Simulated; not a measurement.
**ZrO2 (Pca2_1): V_Zr-V_O, q = −1**

How does the lattice of ZrO2 (Pca2_1) respond to V_Zr-V_O at charge −1, and which states lie at the filling edge? The model is a cell of 96 host atoms with 1 Zr and 1 O taken out.

Program: an electronic-structure code. Level of theory: plane-wave PAW DFT, PBEsol; relaxation and single points of a defect supercell at fixed charge in a uniform background. Results are calculated unless marked as measured.

**1. Set-up**

The cell holds 94 atoms: 31 Zr and 63 O. Its edges and angles: a = 10.514 Å, b = 11.386 Å, c = 10.141 Å, α = 90.0°, β = 90.0°, γ = 62.5°. It derives from ZrO2 (space group Pca2_1). Nearest the centre at fractional (0.550, 0.451, 0.589): O42 at 2.23 Å, O91 at 2.34 Å, O36 at 2.39 Å, O86 at 2.63 Å, O93 at 2.82 Å, Zr4 at 2.86 Å, O84 at 2.87 Å, Zr77 at 2.89 Å. The cell carries charge −1.

The host's dielectric constants go in as inputs: (5.41, 5.73, 5.43) for the electrons alone, (22.67, 29.02, 27.41) with the ions, from a response run on this crystal (DFPT, PBEsol) at that run's own cell.

The cell's shortest repeat is 10.1 Å.

The total moment is held at 1 μB.

**2. Relaxing the atoms, PBEsol**

Each atom starts 0.05 Å or so off its site in a random direction. Forces are taken at one point at (¼, ¼, ¼). The cell holds 1 electron more than the neutral one, with a uniform background that keeps it neutral on the whole. The electron count is odd, so at least one spin is unpaired; this run locks the moment at 1 μB.

Contents of qm1_M1.relax/input.yaml:

```yaml
crystal:
  lattice:
    - [5.25687232, 0.0, 0.0]
    - [5.25687232, 10.1001496, 0.0]
    - [0.0, 0.0, 5.07055471]
  atoms:
    - { symbol: Zr, position: [0.16486166, 0.86641349, 0.74732522] }
    - { symbol: Zr, position: [0.66486166, 0.36641349, 0.74732522] }
    - { symbol: Zr, position: [0.39768863, 0.13358651, 0.74732522] }
    - { symbol: Zr, position: [0.89768863, 0.63358651, 0.74732522] }
    - { symbol: Zr, position: [0.33513834, 0.63358651, 0.24732522] }
    - { symbol: Zr, position: [0.83513834, 0.13358651, 0.24732522] }
    - { symbol: Zr, position: [0.10231137, 0.36641349, 0.24732522] }
    - { symbol: Zr, position: [0.60231137, 0.86641349, 0.24732522] }
    - { symbol: O, position: [0.500915, 0.73094175, 0.50007719] }
    - { symbol: O, position: [1.000915, 0.23094175, 0.50007719] }
    - { symbol: O, position: [0.40211746, 0.96502243, 0.60859858] }
    - { symbol: O, position: [0.90211746, 0.46502243, 0.60859858] }
    - { symbol: O, position: [0.33216231, 0.53497757, 0.60859858] }
    - { symbol: O, position: [0.83216231, 0.03497757, 0.60859858] }
    - { symbol: O, position: [0.4627985, 0.26905825, 0.50007719] }
    - { symbol: O, position: [0.9627985, 0.76905825, 0.50007719] }
    - { symbol: O, position: [0.16783769, 0.96502243, 0.10859858] }
    - { symbol: O, position: [0.66783769, 0.46502243, 0.10859858] }
    - { symbol: O, position: [-0.000915, 0.76905825, 7.719e-05] }
    - { symbol: O, position: [0.499085, 0.26905825, 7.719e-05] }
    - { symbol: O, position: [0.09788254, 0.53497757, 0.10859858] }
    - { symbol: O, position: [0.59788254, 0.03497757, 0.10859858] }
    - { symbol: O, position: [0.0372015, 0.23094175, 7.719e-05] }
    - { symbol: O, position: [0.5372015, 0.73094175, 7.719e-05] }
  supercell: [2, 1, 2]
  defects: [{ vacancy: 78 }, { vacancy: 92 }]
total_charge: -1
basis:
  ecutwfc: 420
  xc_grid: 2
hamiltonian:
  xc: pbesol
  pseudopotentials: { kind: paw, paw: { folder: soft_1 }, xc_functional: pbe }
kpoints:
  mp_grid: { grid: [1, 1, 1], shift: [0.25, 0.25, 0.25] }
magnetization:
  spin_polarized: true
  initial_magnetization: 1
  spin_locking: { lock_magnetization: hard }
scf:
  occupations: { method: fixed }
  max_iter: 60
output:
  forces: true
  charged_corrections:
    epsilon: [5.41, 5.73, 5.43]
    static_epsilon: [22.67, 29.02, 27.41]
    defect_position: [0.550048, 0.450696, 0.588981]
relax:
  f_tol: 0.02
  max_steps: 80
  random_displacement: { amplitude: 0.05, seed: 7932 }
checkpoint:
  write: "../qm1_M1.relax.run"
  compress: false
  write_wavefunctions: true
  write_every: 100000
```

Command:

```console
dft run input.yaml --threads 4 --pin off --max-ram 15073MiB --backend cpu --events-out ev --progress --plain --runs-dir out
```

Numbers of over 12 decimals in the logs are rounded to 6 here.

Output:

```text
[... repeated set-up lines and file paths are left out, and long positions are rounded to six places ...]
Engine: dft, aarch64-unknown-linux-gnu
Pseudopotentials: kind: paw
Pseudopotential: Zr, paw, valence charge 12, recommended cutoff 420 eV (normal), soft_1/Zr.paw
Pseudopotential: O, paw, valence charge 6, recommended cutoff 420 eV (normal), soft_1/O.paw
Functional definition: PBEsol
  exchange = pbesol_x
  correlation = pbesol_c
Crystal: 94 atoms, lattice volume = 1076.888 Å³
Basis set: ecut = 420 eV, 21045 PW (Γ), exchange–correlation on 144×160×144 points (8 copies of the dense FFT grid, shifted against one another)
Bands: 470, of which v1, the nominal top of the filled ones, is band 376 counted from 1 (375 counted from 0)
Symmetry: 1 space group operations
k-points: 1
Non-local potential: Zr, projectors of the file, l = 0: 3, l = 1: 2, l = 2: 2, l = 3: 1
Non-local potential: O, projectors of the file, l = 0: 2, l = 1: 2, l = 2: 1
PAW form: soft (Blöchl's): semilocal exchange-correlation on the pseudo side does not see the compensation charge
PAW frozen core: Zr, regenerated for the run's functional, and the local potential with it (the file was generated under x = pbe(κ = 0.804, μ = 0.219515), c = pbe(β = 0.066725))
PAW frozen core: O, regenerated for the run's functional, and the local potential with it (the file was generated under x = pbe(κ = 0.804, μ = 0.219515), c = pbe(β = 0.066725))
PAW one-centre angular grid: Zr, 590 points (default); XC on 64 Gauss nodes
PAW one-centre angular grid: O, 110 points (default); XC on 64 Gauss nodes
Initial density: superposition of atomic densities (chi_scale 0.1, normalization cell, long waves kept (reshape's long-wave potential 0.33 eV rms))
Starting moments: Σ|m| = 1 μB on 94 of 94 sites
Initial wavefunctions: pseudopotential atomic-orbital guess
Functional: x = pbesol(κ = 0.804, μ = 0.123457), c = pbesol(β = 0.046)
SCF iter   1: F=—  HF=-163470.283206 eV  |F-HF|=—  |Δ(HF+E_count)|=         —  Δρ=3.09e-2 (↑2.68e-2 ↓3.09e-2)  dr2=3.46e1  dr2_m=4.07e-1  M=1.000 μB ∫|m|=1.066 μB  β_m=0.30  ethr=3.10e-3  ⟨swp⟩=4.0  Hψ=2866  notcnv=0  defer=180
preconditioner: auto → Resta (q_TF=auto, 2.569 Å⁻¹)  ε∞=4.2  [insulator: Δε(μ)=0.213 eV  Ē_g=16.597 eV  n_scr=320 (ndim 8)  ℏωp=29.7 eV  f_vac=0.005  ε∞_Penn≈4.2]
spin=Collinear: Resta preconditioning applied to the charge; magnetization (m = ρ↑ − ρ↓) channel mixes plain (no charge-response kernel on spin).
SCF iter   2: F=—  HF=-163468.141559 eV  |F-HF|=—  |Δ(HF+E_count)|=    2.14e0  Δρ=2.35e-2 (↑1.97e-2 ↓2.35e-2)  dr2=1.70e1  dr2_m=3.92e-1  M=1.000 μB ∫|m|=1.098 μB  β_m=0.47  ethr=3.10e-3  ⟨swp⟩=2.5  Hψ=1400  notcnv=0  defer=183
SCF iter   3: F=—  HF=-163468.019385 eV  |F-HF|=—  |Δ(HF+E_count)|=   1.22e-1  Δρ=2.11e-2 (↑1.33e-2 ↓2.11e-2)  dr2=1.19e1  dr2_m=4.53e-1  M=1.000 μB ∫|m|=1.132 μB  β_m=0.54  ethr=2.26e-3  ⟨swp⟩=3.0  Hψ=1396  notcnv=0  defer=183
SCF iter   4: F=—  HF=-163467.139768 eV  |F-HF|=—  |Δ(HF+E_count)|=   8.80e-1  Δρ=1.45e-2 (↑7.07e-3 ↓1.45e-2)  dr2=5.29e0  dr2_m=2.82e-1  M=1.000 μB ∫|m|=1.159 μB  β_m=0.47  ethr=1.59e-3  ⟨swp⟩=3.0  Hψ=1160  notcnv=0  defer=184
SCF iter   5: F=—  HF=-163467.000003 eV  |F-HF|=—  |Δ(HF+E_count)|=   1.40e-1  Δρ=1.23e-2 (↑3.76e-3 ↓1.23e-2)  dr2=2.91e0  dr2_m=3.04e-1  M=1.000 μB ∫|m|=1.188 μB  β_m=0.42  ethr=7.04e-4  ⟨swp⟩=3.0  Hψ=1403  notcnv=0  defer=184
SCF iter   6: F=—  HF=-163466.829629 eV  |F-HF|=—  |Δ(HF+E_count)|=   1.70e-1  Δρ=9.44e-3 (↑1.66e-3 ↓9.44e-3)  dr2=1.46e0  dr2_m=2.13e-1  M=1.000 μB ∫|m|=1.183 μB  β_m=0.71  ethr=3.88e-4  ⟨swp⟩=2.0  Hψ=1148  notcnv=0  defer=184
SCF iter   7: F=—  HF=-163466.802692 eV  |F-HF|=—  |Δ(HF+E_count)|=   2.69e-2  Δρ=5.75e-3 (↑1.61e-3 ↓5.75e-3)  dr2=5.63e-1  dr2_m=6.86e-2  M=1.000 μB ∫|m|=1.146 μB  β_m=0.60  ethr=1.95e-4  ⟨swp⟩=2.0  Hψ=1274  notcnv=0  defer=185
SCF iter   8: F=—  HF=-163466.777039 eV  |F-HF|=—  |Δ(HF+E_count)|=   2.57e-2  Δρ=3.63e-3 (↑4.83e-4 ↓3.63e-3)  dr2=2.05e-1  dr2_m=3.19e-2  M=1.000 μB ∫|m|=1.151 μB  β_m=0.55  ethr=7.50e-5  ⟨swp⟩=2.5  Hψ=1275  notcnv=0  defer=185
SCF iter   9: F=—  HF=-163466.787333 eV  |F-HF|=—  |Δ(HF+E_count)|=   1.03e-2  Δρ=8.78e-3 (↑2.54e-4 ↓8.78e-3)  dr2=1.21e0  dr2_m=1.88e-1  M=1.000 μB ∫|m|=1.185 μB  β_m=0.49  ethr=2.72e-5  ⟨swp⟩=2.0  Hψ=957  notcnv=0  defer=184  recentre
SCF iter  10: F=—  HF=-163466.778336 eV  |F-HF|=—  |Δ(HF+E_count)|=   9.00e-3  Δρ=2.99e-3 (↑2.48e-4 ↓2.99e-3)  dr2=1.40e-1  dr2_m=2.17e-2  M=1.000 μB ∫|m|=1.143 μB  β_m=0.74  ethr=2.72e-5  ⟨swp⟩=2.0  Hψ=762  notcnv=0  defer=180
SCF iter  11: F=—  HF=-163466.780881 eV  |F-HF|=—  |Δ(HF+E_count)|=   2.55e-3  Δρ=2.81e-3 (↑3.43e-4 ↓2.81e-3)  dr2=1.26e-1  dr2_m=1.95e-2  M=1.000 μB ∫|m|=1.152 μB  β_m=0.55  ethr=1.86e-5  ⟨swp⟩=2.0  Hψ=884  notcnv=0  defer=181
SCF iter  12: F=—  HF=-163466.783271 eV  |F-HF|=—  |Δ(HF+E_count)|=   2.39e-3  Δρ=3.60e-3 (↑1.97e-4 ↓3.60e-3)  dr2=1.96e-1  dr2_m=3.14e-2  M=1.000 μB ∫|m|=1.157 μB  β_m=0.43  ethr=1.68e-5  ⟨swp⟩=2.0  Hψ=773  notcnv=0  defer=180
SCF iter  13: F=—  HF=-163466.781329 eV  |F-HF|=—  |Δ(HF+E_count)|=   1.94e-3  Δρ=2.74e-3 (↑9.35e-5 ↓2.74e-3)  dr2=1.18e-1  dr2_m=1.83e-2  M=1.000 μB ∫|m|=1.152 μB  β_m=0.40  ethr=1.68e-5  ⟨swp⟩=1.5  Hψ=762  notcnv=0  defer=180
SCF iter  14: F=—  HF=-163466.780174 eV  |F-HF|=—  |Δ(HF+E_count)|=   1.15e-3  Δρ=3.66e-4 (↑4.67e-5 ↓3.66e-4)  dr2=2.09e-3  dr2_m=3.07e-4  M=1.000 μB ∫|m|=1.143 μB  β_m=0.42  ethr=1.56e-5  ⟨swp⟩=1.0  Hψ=760  notcnv=0  defer=180
SCF iter  15: F=—  HF=-163466.782310 eV  |F-HF|=—  |Δ(HF+E_count)|=   2.14e-3  Δρ=5.92e-4 (↑3.24e-5 ↓5.92e-4)  dr2=5.45e-3  dr2_m=8.47e-4  M=1.000 μB ∫|m|=1.143 μB  β_m=0.42  ethr=2.78e-7  ⟨swp⟩=2.0  Hψ=1145  notcnv=0  defer=180
SCF iter  16: F=—  HF=-163466.782298 eV  |F-HF|=—  |Δ(HF+E_count)|=   1.22e-5  Δρ=2.12e-4 (↑2.69e-5 ↓2.12e-4)  dr2=6.70e-4  dr2_m=1.06e-4  M=1.000 μB ∫|m|=1.143 μB  β_m=0.34  ethr=2.78e-7  ⟨swp⟩=2.0  Hψ=773  notcnv=0  defer=180
SCF iter  17: F=—  HF=-163466.782322 eV  |F-HF|=—  |Δ(HF+E_count)|=   2.41e-5  Δρ=2.27e-4 (↑1.17e-5 ↓2.27e-4)  dr2=7.65e-4  dr2_m=1.26e-4  M=1.000 μB ∫|m|=1.143 μB  β_m=0.29  ethr=8.92e-8  ⟨swp⟩=2.0  Hψ=768  notcnv=0  defer=180
SCF iter  18: F=—  HF=-163466.782323 eV  |F-HF|=—  |Δ(HF+E_count)|=   1.16e-6  Δρ=1.00e-4 (↑7.65e-6 ↓1.00e-4)  dr2=1.36e-4  dr2_m=2.50e-5  M=1.000 μB ∫|m|=1.143 μB  β_m=0.36  ethr=8.92e-8  ⟨swp⟩=1.0  Hψ=760  notcnv=0  defer=180
SCF iter  19: F=—  HF=-163466.782326 eV  |F-HF|=—  |Δ(HF+E_count)|=   2.65e-6  Δρ=6.95e-5 (↑3.59e-6 ↓6.95e-5)  dr2=7.28e-5  dr2_m=1.20e-5  M=1.000 μB ∫|m|=1.143 μB  β_m=0.26  ethr=1.81e-8  ⟨swp⟩=1.5  Hψ=761  notcnv=0  defer=180
[...]
relax step  11: F+E_penalty+E_count = -163471.34863427 eV  Δ(F+E_penalty+E_count) = -3.198e-3 eV  max|allowed force component| = 3.412e-2 eV/Å  Δτ_max = 0.0242 Å  (7 SCF iters, dr2 threshold 1.47e-6 eV, accepted)
relax step  12: F+E_penalty+E_count = -163471.34928944 eV  Δ(F+E_penalty+E_count) = -6.552e-4 eV  max|allowed force component| = 2.222e-2 eV/Å  Δτ_max = 0.0054 Å  (7 SCF iters, accepted)
relax step  13: F+E_penalty+E_count = -163471.34368107 eV  Δ(F+E_penalty+E_count) = +5.608e-3 eV  max|allowed force component| = 1.036e-1 eV/Å  Δτ_max = 0.0597 Å  (9 SCF iters, rejected (line search))
SCF iter   1: F=—  HF=-163471.349167 eV  |F-HF|=—  |Δ(HF+E_count)|=         —  Δρ=6.29e-4 (↑6.02e-4 ↓6.29e-4)  dr2=9.45e-3  dr2_m=1.34e-4  M=1.000 μB ∫|m|=1.132 μB  β_m=0.30  ethr=1.20e-5  ⟨swp⟩=5.5  Hψ=1812  notcnv=0  defer=185
SCF iter   2: F=—  HF=-163471.348346 eV  |F-HF|=—  |Δ(HF+E_count)|=   8.21e-4  Δρ=4.34e-4 (↑4.16e-4 ↓4.34e-4)  dr2=4.17e-3  dr2_m=6.96e-5  M=1.000 μB ∫|m|=1.132 μB  β_m=0.58  ethr=1.26e-6  ⟨swp⟩=1.0  Hψ=1004  notcnv=0  defer=185
SCF iter   3: F=—  HF=-163471.347985 eV  |F-HF|=—  |Δ(HF+E_count)|=   3.62e-4  Δρ=1.46e-4 (↑1.37e-4 ↓1.46e-4)  dr2=6.14e-4  dr2_m=5.96e-6  M=1.000 μB ∫|m|=1.132 μB  β_m=0.56  ethr=5.55e-7  ⟨swp⟩=2.0  Hψ=1454  notcnv=0  defer=184
SCF iter   4: F=—  HF=-163471.347922 eV  |F-HF|=—  |Δ(HF+E_count)|=   6.22e-5  Δρ=3.96e-5 (↑3.60e-5 ↓3.96e-5)  dr2=4.94e-5  dr2_m=3.25e-7  M=1.000 μB ∫|m|=1.132 μB  β_m=0.64  ethr=8.17e-8  ⟨swp⟩=2.0  Hψ=1214  notcnv=0  defer=172
SCF iter   5: F=—  HF=-163471.349948 eV  |F-HF|=—  |Δ(HF+E_count)|=   2.03e-3  Δρ=3.60e-5 (↑1.91e-5 ↓3.60e-5)  dr2=3.02e-5  dr2_m=1.27e-6  M=1.000 μB ∫|m|=1.132 μB  β_m=0.56  ethr=6.57e-9  ⟨swp⟩=2.0  Hψ=1243  notcnv=0  defer=172
SCF iter   6: F=—  HF=-163471.349946 eV  |F-HF|=—  |Δ(HF+E_count)|=   2.15e-6  Δρ=9.47e-6 (↑7.55e-6 ↓9.47e-6)  dr2=2.23e-6  dr2_m=4.94e-8  M=1.000 μB ∫|m|=1.132 μB  β_m=0.61  ethr=4.03e-9  ⟨swp⟩=2.0  Hψ=1243  notcnv=0  defer=172
SCF iter   7: F=—  HF=-163471.349947 eV  |F-HF|=—  |Δ(HF+E_count)|=   6.16e-7  Δρ=3.51e-6 (↑3.35e-6 ↓3.51e-6)  dr2=4.48e-7  dr2_m=2.94e-9  M=1.000 μB ∫|m|=1.132 μB  β_m=0.63  ethr=2.97e-10  ⟨swp⟩=2.0  Hψ=1243  notcnv=0  defer=172
SCF iter   8: F=-163471.349947 eV  HF=-163471.349947 eV  |F-HF|=3.60e-8  |Δ(HF+E_count)|=   1.66e-7  Δρ=1.25e-6 (↑1.19e-6 ↓1.25e-6)  dr2=6.71e-8  dr2_m=2.32e-10  M=1.000 μB ∫|m|=1.132 μB  ethr=1.33e-11  ⟨swp⟩=4.0  Hψ=2829  notcnv=0
SCF 14 converged in 8 iterations: F = -163471.349947 eV  dr2 = 6.71e-8
relax step  14: F+E_penalty+E_count = -163471.34994695 eV  Δ(F+E_penalty+E_count) = -6.575e-4 eV  max|allowed force component| = 1.092e-2 eV/Å  Δτ_max = 0.0167 Å  (8 SCF iters, accepted)
NSCF: frozen V_eff on 1 k-points
the band table was solved once a step of the walk had ended and its energy, with any forces and stress, was formed, with the checks that follow a solve (3845 applications of the Hamiltonian). They found nothing against the state; [...]
SCF converged after 8 iterations
Stability checked in part: among states of this total moment the steps that led to this state did not find it unstable. No probe was made; neither looks for a lower state of another moment (fixed_total_moment; see scf.lower_state_search)
Magnetization: 1.0000 μB (376.0000 up, 375.0000 down)
Absolute magnetization: 1.1328 μB (∫|ρ↑−ρ↓|, with the PAW one-centre terms)
Spin contamination: 0.0046 ħ² per cell (⟨S²⟩ above its minimum at these occupations)
Per-site moments (μB) at R_I (Å): [(-8.354721719105789e-6, 0.831487), (-0.000253319, 0.835935), (4.05331711423475e-6, 0.841616), [... 91 left out ...]
Free energy (F): -163471.349947 eV
Harris-Foulkes:  -163471.349947 eV  (|F-HF|=3.60e-8)
Internal energy: -163471.349947 eV  (E = F + TS)
E sigma→0 (E₀):  -163471.349947 eV
Fermi energy:    10.680331 (↑ 10.672712, ↓ 10.680331) eV
--- Per-component energies (eV) ---
  E_band       = -2660.740453
  E_kinetic    = 20485.318722
  E_local      = -38892.634992  (includes V_loc(G=0)·N_el)
  E_nonlocal   = 5600.269264
  E_hartree    = 13632.527723
  E_xc         = -9284.113296
  E_vxc        = -11456.903804  (∫ρ·V_xc dr)
  E_paw        = -100074.407105  (= ΣΔE_a)
  E_vpaw       = -5661.893108  (= ΣTr[D̂ρ^β])
  E_aug_tail   = 0.048055  (compensation charges beyond the density's cutoff)
  E_ewald      = -54945.718807
  E_core_change = 7.360489  (= ΣΔE_core)
  E_smearing   = -0.000000  (= −TS)
  E_closure    = -0.000000  (closes the sum)
  E_deformation_potential = -20.604740  (in the stress; not in F)
  Σ components = -163471.349947   (vs F -163471.349947, Δ=0.00e0)
--- Forces (eV/Å), atoms counted from 1 ---
  atom   1  Zr    -0.00033117    -0.00496559     0.00081440
  atom   2  Zr    -0.00154680    -0.00087001     0.00379905
  [... 1 atom left out ...]
  atom   4  Zr    -0.00213564     0.00331791    -0.00182147
  [... 7 atoms left out ...]
  atom  12  O     -0.00129018     0.00280634    -0.00040038
  [... 23 atoms left out ...]
  atom  36  O     -0.00040419    -0.00204588    -0.00009897
  [... 5 atoms left out ...]
  atom  42  O     -0.00424284     0.00624846     0.00225654
  [... 34 atoms left out ...]
  atom  77  Zr     0.00117768    -0.00067354    -0.00442008
  [... 6 atoms left out ...]
  atom  84  O      0.00116183    -0.00146767    -0.00200589
  [... 1 atom left out ...]
  atom  86  O      0.00001706     0.00098014    -0.00008658
  [... 2 atoms left out ...]
  atom  89  O      0.00151768    -0.00226407     0.00372300
  [... 1 atom left out ...]
  atom  91  O      0.00428803     0.00323638     0.00035048
  [... 1 atom left out ...]
  atom  93  O      0.00125008     0.00044016     0.00040902
  [... 1 atom left out ...]
  max |Σ_I F_I| component: 1.17e-4 eV/Å
--- Charged-cell corrections in eV (Makov–Payne, q = -1.000 e, ε = [22.670, 29.020, 27.410]) ---
  F (periodic)     = -163471.349947  (uncorrected; the corrections below are reported, never added to it)
  E_corr1          = +0.076570  (monopole, q²α_M/2ε̄L, of the cell on which ε is isotropic)
  F Makov-Payne    = -163471.273377  (F + E_corr1; no measured alignment; for a localised charge, not one spread in a band: unchecked)
  no potential alignment in this run, which stands beside a crystal: run the host's input off dft write-host-input, and read the two finished runs by dft place-levels (neither reads a slab, a wire or a sheet, whose cell leaves a vacuum)
--- Band table (eV) ---
  k-point 0 ↑: bands = ["-36.8842", "-36.8698", "-36.8417", "-36.8247", [... 462 left out ...] "17.5581", "17.5863", "17.6648", "17.6870"]
  k-point 0 ↓: bands = ["-36.8841", "-36.8692", "-36.8418", "-36.8240", [... 462 left out ...] "17.5628", "17.5885", "17.6712", "17.6893"]
--- Relaxed structure (14 steps of the walk, 12 accepted, 0 SCFs on fresh bases) ---
  F+E_penalty+E_count = -163471.34994695 eV   max|allowed force component| = 1.092e-2 eV/Å
  atoms:
    - { symbol: Zr, position: [0.077564, 0.872812, 0.377524] }
    - { symbol: Zr, position: [0.339882, 0.367338, 0.380851] }
    [... 1 atom left out ...]
    - { symbol: Zr, position: [0.439902, 0.640107, 0.357662] }
    [... 7 atoms left out ...]
    - { symbol: O, position: [0.448101, 0.469931, 0.296756] }
    [... 23 atoms left out ...]
    - { symbol: O, position: [0.462916, 0.453335, 0.884906] }
    [... 5 atoms left out ...]
    - { symbol: O, position: [0.334387, 0.474132, 0.542570] }
    [... 34 atoms left out ...]
    - { symbol: Zr, position: [0.683882, 0.636047, 0.637113] }
    [... 6 atoms left out ...]
    - { symbol: O, position: [0.656499, 0.532867, 0.799850] }
    [... 1 atom left out ...]
    - { symbol: O, position: [0.746453, 0.264681, 0.749486] }
    [... 2 atoms left out ...]
    - { symbol: O, position: [0.823282, 0.463746, 0.555231] }
    [... 1 atom left out ...]
    - { symbol: O, position: [0.764172, 0.256917, 0.486350] }
    [... 1 atom left out ...]
    - { symbol: O, position: [0.512354, 0.209376, 0.487025] }
    [... 1 atom left out ...]
```

Wall time 14 min (4 threads of Arm Neoverse V2, shared host); peak memory 5.4 GiB; 54 min of CPU time.

Step by step:

```
step  energy less that of the first step (eV)  largest force component (eV/Å)
   1                                   0.0000                          2.8856
   2                                  -3.6241                          0.8424
   3                                  -4.3017                          0.3248
   4                                  -4.3896                          0.1836
   5                                  -4.4193                          0.2417
   6                                  -4.4656                          0.3216
   7                                  -4.4560                          0.8625
   8                                  -4.5267                          0.2239
   9                                  -4.5563                          0.1911
  10                                  -4.5631                          0.0855
  11                                  -4.5663                          0.0341
  12                                  -4.5670                          0.0222
  13                                  -4.5614                          0.1036
  14                                  -4.5676                          0.0109
```

Relaxation steps 7, 13 were tried and not accepted.

The atoms that moved most (Å, from the sites as typed, ahead of the random displacement, the mean shift of all atoms taken out):

| atom | dx | dy | dz | length |
| --- | --- | --- | --- | --- |
| O36 | 0.060 | -0.116 | 0.815 | 0.826 |
| O90 | -0.009 | -0.359 | 0.052 | 0.363 |
| O93 | -0.182 | -0.216 | -0.134 | 0.313 |
| O69 | 0.001 | 0.151 | 0.207 | 0.256 |
| Zr77 | 0.181 | 0.027 | 0.134 | 0.227 |
| O91 | 0.087 | -0.121 | -0.141 | 0.205 |
| Zr4 | -0.063 | 0.068 | -0.164 | 0.189 |
| O88 | -0.045 | -0.116 | 0.104 | 0.163 |

The largest force component ends at 0.0109 eV/Å, within the tolerance of 0.02 eV/Å. The energy fell by 4.57 eV, counted from the randomly displaced start.

Neighbours of the ideal centre at the end:

```
atom  distance (Å)
 O42         2.208
 O91         2.536
 O86         2.713
 O84         2.769
 O89         2.964
 Zr4         3.031
Zr77         3.068
 O12         3.124
 O93         3.128
 O36         3.134
```

[end of part 1 of 2]

[Logs are printed without paths, hosts, clocks, repeated set-up lines and the standing remarks that a program may print on its own settings, such as how far it seeks lower states.]

[Hosts, paths, dates, database ids (printed as entryN), source tags and the programs' standing remarks are cut or masked in the printed files.]

[A defect's name tells the site on which it was built; relaxed atoms can leave that site.]

[For some hosts the program warned that the k-mesh of the response run may be too coarse for force constants and the static dielectric constant; such warnings are not shown here.]
